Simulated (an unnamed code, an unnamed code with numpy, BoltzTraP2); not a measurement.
# AgBr: band edges, effective masses and transport, part 2 of 3

How do electrons and holes move in AgBr? Find the band edges, their curvature and the transport coefficients against doping.

unnamed code; DFT LDA, scalar-relativistic, plane waves, PAW.

So far, gap on the ground-state mesh (eV): step 2 (a first look on a coarse mesh) 0.376; step 3 (relaxing the structure) 0.382; step 4 (tighter thresholds) 0.382. The relaxed cell has a = 5.584 Å (conventional setting).

The database entry behind the starting cell differs from later determinations by our own check (about 0.6 % short of the room-temperature cell), so it need not match the best structure at ambient conditions.

## 6. Effective masses

Central differences along 13 directions give the curvature at each extremum. Two step lengths are used, which the caption names.

Contents of input.yaml:

```yaml
crystal:
  lattice:
    - [0.0, 2.7919036265, 2.7919036265]
    - [2.7919036265, 0.0, 2.7919036265]
    - [2.7919036265, 2.7919036265, 0.0]
  atoms:
    - { symbol: Ag, position: [0.0, 0.0, 0.0] }
    - { symbol: Br, position: [0.5, 0.5, 0.5] }
kpoints:
  mp_grid: { grid: [10, 10, 10] }
hamiltonian:
  xc: lda
scf:
  occupations: { method: gaussian, width: 0.01 }
  n_extra_bands: 8
output:
  eigenvalues: true
  eigenstates:
    kpoints:
      - [0.0, 0.0, 0.0]
      - [0.0, 0.003554762, 0.003554762]
      - [0.003554762, 0.0, 0.003554762]
      - [0.003554762, 0.003554762, 0.0]
      - [0.002513596, 0.002513596, 0.005027193]
      - [-0.002513596, 0.002513596, 0.0]
      - [0.002513596, 0.005027193, 0.002513596]
      - [-0.002513596, 0.0, 0.002513596]
      [... 151 more points cut here ...]
checkpoint:
  read: start.run
  write: ck
  compress: false
  write_wavefunctions: false
  write_every: 100000
```

On the command line:

```
dft run input.yaml --threads 2 --pin off --max-ram 5120MiB --backend cpu --events-out ev --progress --plain --runs-dir out
```

Numbers of over 12 decimals in the logs are rounded to 6 here.

Output:

```text
[...]
Crystal: 2 atoms, lattice volume = 43.524 Å³
Basis set: ecut = 420 eV, 869 PW (Γ)
Bands: 21, of which v1, the nominal top of the filled ones, is band 13 counted from 1 (12 counted from 0)
Symmetry: 48 space group operations
[...]
k-points: 47 of 1000
[...]
SCF iter   2: F=-10152.471621 eV  HF=-10152.471621 eV  |F-HF|=1.82e-12  |Δ(HF+E_count)|=   8.62e-9  Δρ=1.59e-7  dr2=6.74e-12  ethr=1.00e-12  ⟨swp⟩=6.4  Hψ=3818  notcnv=0
SCF 1 converged in 2 iterations: F = -10152.471621 eV  dr2 = 6.74e-12
[...]
SCF converged after 2 iterations
Free energy (F): -10152.471621 eV
[...]
Internal energy: -10152.471621 eV  (E = F + TS)
E sigma→0 (E₀):  -10152.471621 eV
Fermi energy:    9.536244 eV
[...]
--- Band table (eV; the first three rows and the last of 47) ---
  k-point 0: bands = [... 9 lower, 6.0981, 7.1018, 7.1018, 7.1018, 9.7272, 19.1842, 19.1842, 19.1842, ... 4 higher]
  k-point 1: bands = [... 9 lower, 6.1311, 6.7700, 7.4792, 7.4792, 10.3929, 18.0491, 18.9792, 18.9792, ... 4 higher]
  k-point 2: bands = [... 9 lower, 6.2245, 6.6390, 8.1191, 8.1191, 11.5728, 16.7777, 17.9781, 17.9781, ... 4 higher]
  k-point 46: bands = [... 9 lower, 6.6502, 6.6517, 6.7116, 7.4479, 12.6653, 16.5455, 16.8028, 17.2771, ... 4 higher]
```

Run time: 2.7 s. Hardware: 2 threads of Arm Neoverse V2, shared host; peak memory 0.28 GiB; 5.2 s of CPU time.

This step gave:

```
gap                             : 0.3824 eV
least direct gap at the extrema : 2.625 eV
```

Principal masses from central differences at 0.008 and 0.03 1/Å; none where several bands meet, where no mass tensor could be fitted or where the gap at the point is too small for a parabola. Band extrema:

| band | point | k1 | k2 | k3 | valleys in the zone | degeneracy | E - E_VBM (eV) | direct gap there (eV) | m1 (m_e) | m2 (m_e) | m3 (m_e) | DOS mass of one valley (m_e) | conductivity mass (m_e) | non-parabolicity (1/eV) |
| --- | --- | --- | --- | --- | --- | --- | --- | --- | --- | --- | --- | --- | --- | --- |
| conduction | Γ | 0 | 0 | 0 | 1 | 1 | 0.3824 | 2.625 | 0.174 | 0.174 | 0.174 | 0.174 | 0.174 | - |
| conduction | X | 0 | -0.5 | -0.5 | 3 | 1 | 1.159 | 3.732 | 0.288 | 0.288 | 0.456 | 0.336 | 0.328 | - |
| valence | L | 0 | 0 | -0.5 | 4 | 2 | 0 | 3.259 | - | - | - | - | - | - |

Cartesian directions of the cell. Directional masses, by row:

| band | point | branch from the edge | offset from the edge (eV) | m along 100 (m_e) | m along 010 (m_e) | m along 001 (m_e) | m along 110 (m_e) | m along 101 (m_e) | m along 011 (m_e) | m along 111 (m_e) |
| --- | --- | --- | --- | --- | --- | --- | --- | --- | --- | --- |
| conduction | Γ | 1 | 0 | 0.174 | 0.174 | 0.174 | 0.174 | 0.174 | 0.174 | 0.174 |
| conduction | X | 1 | 0 | 0.456 | 0.288 | 0.288 | 0.353 | 0.353 | 0.288 | 0.328 |
| valence | L | 1 | 0 | 3.67 | 3.67 | 3.67 | 0.85 | 0.759 | 0.759 | 0.505 |
| valence | L | 2 | 0 | 0.24 | 0.24 | 0.24 | 0.443 | 0.242 | 0.242 | 0.319 |

Band alignment, in eV, zero at the valence-band maximum:

|  | energy (eV) |
| --- | --- |
| conduction Γ | 0.38 |
| conduction X | 1.16 |
| valence L | 0.00 |
| valence L | 0.00 |

The refined gap is 0.382 eV, within a few meV of the value on the ground-state mesh.

## 7. Transport from the interpolated bands

Boltzmann transport with one relaxation time: doping only moves the chemical potential, and τ drops out of the Seebeck and Hall coefficients.

This step: DFT LDA, scalar-relativistic, plane waves, PAW (unnamed code with numpy post-processing).

This step gave:

- hole density-of-states mass at 300 K: 4.19 m_e, all valleys
- electron density-of-states mass at 300 K: 0.186 m_e, all valleys; rough where light
- gap used: 0.3824 eV

Rigid bands, constant relaxation time; rows that the mesh does not resolve are left out; x, y and z agree. Transport, by row, the first 40 of 47 rows:

| T (K) | doping (cm^-3, + holes) | mu - E_VBM (eV) | S x (uV/K) | sigma/tau x (1/(Ω m s)) | kappa_e/tau x (W/(m K s)) | S² sigma/tau x (W/(m K² s)) | R_H, B along z (cm³/C) | Lorenz number (1e-8 V²/K²) | conductivity mass (m_e) | minority/majority carriers | mean S with tau ~ 1/DOS (uV/K) |
| --- | --- | --- | --- | --- | --- | --- | --- | --- | --- | --- | --- |
| 300 | -1.00e21 | 1.453 | -20 | 9.06e19 | 6.59e14 | 3.62e10 | -0.00617 | 2.42 | 0.311 | 8.30e-26 | -8 |
| 300 | -3.00e20 | 1.137 | -18 | 3.34e19 | 2.56e14 | 1.09e10 | -0.0207 | 2.56 | 0.253 | 5.60e-20 | 24.9 |
| 300 | -1.00e20 | 0.7844 | -27 | 1.29e19 | 9.38e13 | 9.41e9 | -0.0623 | 2.42 | 0.218 | 1.40e-13 | -15.5 |
| 300 | -3.00e19 | 0.5707 | -53.8 | 4.43e18 | 3.05e13 | 1.28e10 | -0.207 | 2.29 | 0.191 | 1.90e-9 | -33.5 |
| 300 | -1.00e19 | 0.4682 | -105 | 1.54e18 | 9.75e12 | 1.70e10 | -0.626 | 2.11 | 0.183 | 2.90e-7 | -78.3 |
| 300 | -3.00e18 | 0.4066 | -188.3 | 4.64e17 | 2.68e12 | 1.65e10 | -2.09 | 1.93 | 0.182 | 1.10e-5 | -151.1 |
| 300 | -1.00e18 | 0.3691 | -276.4 | 1.54e17 | 8.68e11 | 1.18e10 | -6.27 | 1.87 | 0.183 | 1.40e-4 | -232.9 |
| 300 | -1.00e17 | 0.3057 | -461 | 1.57e16 | 1.62e11 | 3.34e9 | -61 | 3.44 | 0.182 | 0.015 | -423 |
| 300 | 1.00e17 | 0.198 | 814.6 | 5.85e15 | 2.41e11 | 3.88e9 | 39.8 | 13.7 | 0.49 | 0.016 | -533.6 |
| 300 | 1.00e18 | 0.1388 | 689.1 | 5.52e16 | 3.33e11 | 2.62e10 | 5.16 | 2.01 | 0.511 | 1.60e-4 | 550.9 |
| 300 | 3.00e18 | 0.1103 | 595.2 | 1.65e17 | 9.39e11 | 5.86e10 | 1.72 | 1.89 | 0.511 | 1.80e-5 | 531 |
| 300 | 1.00e19 | 0.079 | 491.8 | 5.51e17 | 3.11e12 | 1.33e11 | 0.517 | 1.88 | 0.512 | 1.60e-6 | 436.6 |
| 300 | 3.00e19 | 0.0499 | 397.9 | 1.65e18 | 9.34e12 | 2.61e11 | 0.172 | 1.89 | 0.513 | 1.70e-7 | 344 |
| 300 | 1.00e20 | 0.0163 | 297 | 5.46e18 | 3.13e13 | 4.82e11 | 0.0513 | 1.91 | 0.516 | 1.40e-8 | 244.5 |
| 300 | 3.00e20 | -0.0188 | 209.9 | 1.61e19 | 9.49e13 | 7.11e11 | 0.0168 | 1.96 | 0.524 | 1.20e-9 | 160.5 |
| 300 | 1.00e21 | -0.0711 | 127.7 | 5.19e19 | 3.14e14 | 8.46e11 | 0.0048 | 2.02 | 0.543 | 4.80e-11 | 92.7 |
| 600 | -1.00e21 | 1.448 | -39.8 | 9.01e19 | 1.30e15 | 1.43e11 | -0.00619 | 2.41 | 0.313 | 4.80e-13 | -12.3 |
| 600 | -3.00e20 | 1.117 | -40.2 | 3.32e19 | 5.31e14 | 5.37e10 | -0.0207 | 2.66 | 0.255 | 9.40e-10 | 22.4 |
| 600 | -1.00e20 | 0.778 | -53 | 1.28e19 | 1.81e14 | 3.61e10 | -0.0623 | 2.35 | 0.219 | 2.00e-6 | -27.7 |
| 600 | -3.00e19 | 0.5585 | -102.1 | 4.32e18 | 5.57e13 | 4.50e10 | -0.208 | 2.15 | 0.196 | 4.70e-4 | -66.5 |
| 600 | -1.00e19 | 0.4452 | -168.7 | 1.52e18 | 2.27e13 | 4.33e10 | -0.612 | 2.48 | 0.187 | 0.012 | -135.6 |
| 600 | -3.00e18 | 0.37 | -202.5 | 5.62e17 | 2.49e13 | 2.31e10 | -1.58 | 7.37 | - | 0.15 | -215.1 |
| 600 | -1.00e18 | 0.3364 | -143.6 | 3.60e17 | 3.53e13 | 7.42e9 | -2.14 | 16.4 | - | 0.51 | -259.3 |
| 600 | -1.00e17 | 0.3197 | -67.6 | 3.03e17 | 4.16e13 | 1.38e9 | -2.18 | 22.9 | - | 0.93 | -282.2 |
| 600 | 1.00e17 | 0.3161 | -45.6 | 2.94e17 | 4.29e13 | 6.11e8 | -2.14 | 24.3 | - | 0.93 | -287.2 |
| 600 | 1.00e18 | 0.3002 | 68.8 | 2.69e17 | 4.71e13 | 1.27e9 | -1.77 | 29.2 | - | 0.52 | -308.9 |
| 600 | 3.00e18 | 0.2711 | 306.4 | 2.82e17 | 4.60e13 | 2.64e10 | -0.556 | 27.2 | - | 0.17 | -344.2 |
| 600 | 1.00e19 | 0.2174 | 512.4 | 5.60e17 | 2.76e13 | 1.47e11 | 0.31 | 8.21 | 0.514 | 0.022 | -341.2 |
| 600 | 3.00e19 | 0.1611 | 477.3 | 1.56e18 | 2.32e13 | 3.55e11 | 0.153 | 2.48 | 0.544 | 0.0026 | -41.3 |
| 600 | 1.00e20 | 0.0974 | 381.7 | 5.13e18 | 5.28e13 | 7.48e11 | 0.0478 | 1.71 | 0.549 | 2.30e-4 | 265.5 |
| 600 | 3.00e20 | 0.0359 | 289.6 | 1.53e19 | 1.52e14 | 1.28e12 | 0.0159 | 1.66 | 0.553 | 2.30e-5 | 246.6 |
| 600 | 1.00e21 | -0.0423 | 191.6 | 5.01e19 | 5.07e14 | 1.84e12 | 0.00466 | 1.69 | 0.563 | 1.50e-6 | 166.6 |
| 900 | -3.00e20 | 1.092 | -63.3 | 3.28e19 | 8.11e14 | 1.31e11 | -0.0208 | 2.75 | 0.258 | 3.30e-6 | 15.4 |
| 900 | -1.00e20 | 0.7661 | -79.6 | 1.27e19 | 2.72e14 | 8.04e10 | -0.0623 | 2.38 | 0.222 | 6.60e-4 | -40.4 |
| 900 | -3.00e19 | 0.5423 | -127.6 | 4.41e18 | 1.28e14 | 7.18e10 | -0.195 | 3.22 | - | 0.038 | -95.8 |
| 900 | -1.00e19 | 0.4425 | -112.3 | 2.26e18 | 1.75e14 | 2.85e10 | -0.352 | 8.59 | - | 0.3 | -149.3 |
| 900 | -3.00e18 | 0.4043 | -54.4 | 1.79e18 | 2.21e14 | 5.30e9 | -0.385 | 13.7 | - | 0.7 | -175.5 |
| 900 | -1.00e18 | 0.3937 | -28.7 | 1.70e18 | 2.35e14 | 1.40e9 | -0.379 | 15.4 | - | 0.89 | -183.1 |
| 900 | -1.00e17 | 0.3891 | -16 | 1.66e18 | 2.40e14 | 4.23e8 | -0.374 | 16.1 | - | 0.99 | -186.5 |
| 900 | 1.00e17 | 0.3881 | -13 | 1.66e18 | 2.42e14 | 2.81e8 | -0.373 | 16.2 | - | 0.99 | -187.3 |

Mean of the diagonal. Table of Seebeck coefficient by p-type doping:

| p-type doping (cm^-3) | 300 K (μV/K) | 600 K (μV/K) | 900 K (μV/K) |
| --- | --- | --- | --- |
| 1.0e17 | 815 | -45.6 | -13 |
| 1.0e18 | 689 | 68.8 | 0.6 |
| 3.0e18 | 595 | 306 | 32.6 |
| 1.0e19 | 492 | 512 | 150 |
| 3.0e19 | 398 | 477 | 353 |
| 1.0e20 | 297 | 382 | 401 |
| 3.0e20 | 210 | 290 | 327 |
| 1.0e21 | 128 | 192 | 228 |

The density of states has structure finer than the step of the table below, so its rows give means over 0.1 eV, whole bins alone (the curve runs from -1.5 to 1.88 eV). Peaks (eV: height): -1.42: 1.77, -1.36: 1.78.

Table of density of states by energy, zero at the valence-band maximum; means over each step:

energy (eV), density of states (states/eV/cell) and a bar:
```
     -1.4       1.62 ##############################
     -1.3       1.56 #############################
     -1.2       1.52 ############################
     -1.1       1.47 ###########################
     -1.0       1.44 ###########################
     -0.9       1.41 ##########################
     -0.8       1.37 #########################
     -0.7       1.35 #########################
     -0.6       1.33 #########################
     -0.5       1.31 ########################
     -0.4       1.29 ########################
     -0.3       1.27 ########################
     -0.2       1.27 #######################
     -0.1       1.06 ####################
      0.0       0.20 ####
      0.1       0.00 
      0.2       0.00 
      0.3       0.00 
      0.4       0.00 
      0.5       0.01 
      0.6       0.01 
      0.7       0.02 
      0.8       0.02 
      0.9       0.02 
      1.0       0.03 
      1.1       0.03 #
      1.2       0.06 #
      1.3       0.10 ##
      1.4       0.13 ##
      1.5       0.15 ###
      1.6       0.18 ###
      1.7       0.20 ####
      1.8       0.22 ####
```

The hot, lightly doped rows show conduction by both carriers. Its onset is set by the gap, which a semilocal level does not get right.

Settings: bands on 20×20×20 points, 1607 star functions (5 a point), sums on 120×120×120; no shift of the gap.

The thermal density-of-states mass of electrons, 0.19 mₑ, agrees with 0.17 mₑ from the curvature and the valley count.

## 8. BoltzTraP2

BoltzTraP2 reads the same dense bands, as an independent check.

This step: DFT LDA, scalar-relativistic, plane waves, PAW; rigid bands, constant relaxation time (BoltzTraP2 26.3.1).

On the command line:

```
btp2 -vv -n 2 interpolate -m 8 -e -0.1 -E 0.1 boltztrap.boltztrap
btp2 -vv -n 2 integrate interpolation.bt2 250:800:250
```

Output:

```text
[... loader messages cut ...]
INFO    │ successfully loaded a VASP calculation
INFO    │ Fermi energy: 0.350451
INFO    │ Number of independent second-order linear response tensors: 1
INFO    │ Nvalence (before BANDANA) = 26.0
INFO    │ BANDANA output
INFO    │ 10 0.243055 0.266109 True
INFO    │ 11 0.243055 0.343414 True
INFO    │ 12 0.248892 0.343414 True
INFO    │ 13 0.357467 0.521097 True
INFO    │ Nvalence (after BANDANA chops off low and high lying bands) = 6.0
INFO    │ there are 256 irreducible k points in the input
INFO    │ 2048 irreducible k points have been requested
INFO    │ 48 unique rotations
INFO    │ 98304 total k points in the sphere
INFO    │ 2374 irreducible k points have been generated
INFO    │ the interpolation took 0.784 s
INFO    │ about to save the results to <dir>
INFO    │ saving the results took 0.106 s
INFO    │ successfully loaded a BT2 calculation
INFO    │ Fermi energy: 0.350451
INFO    │ sucessfully loaded interpolation.bt2
INFO    │ rebuilding the bands took 0.324 s
INFO    │ computing the DOS took 0.44 s
INFO    │ smoothing the DOS took 0.000441 s
INFO    │ Temperatures: [250. 500. 750.]
INFO    │ Fermi level from DFT: 0.350451
INFO    │ Refined Fermi level: 0.350437
INFO    │ Intrinsic chemical potential for each T: [0.3504365  0.35427056 0.35638753]
INFO    │ Chemical potentials: [0.26473677 0.26513261 0.26552845 0.26592429 0.26632013 0.26671597
INFO    │  ...
INFO    │ computing the FD moments took 0.139 s
INFO    │ trace output file: interpolation.trace
INFO    │ conductivity/seebeck output file: interpolation.condtens
INFO    │ Hall coefficient output file: interpolation.halltens
INFO    │ JSON output file: interpolation.btj
```

The job ended after 4.4 s (2 threads; peak memory 0.57 GiB; 4.7 s of CPU time).

(Continued in part 3 of 3.)

[Launcher and loader lines and one remark on files are left out of these logs.]

[Logs are printed without paths, hosts, clocks, repeated set-up lines and the standing remarks that a program may print on its own settings, such as how far it seeks lower states.]

[Hosts, paths, dates, database ids (printed as entryN), source tags and the programs' standing remarks are cut or masked in the printed files.]
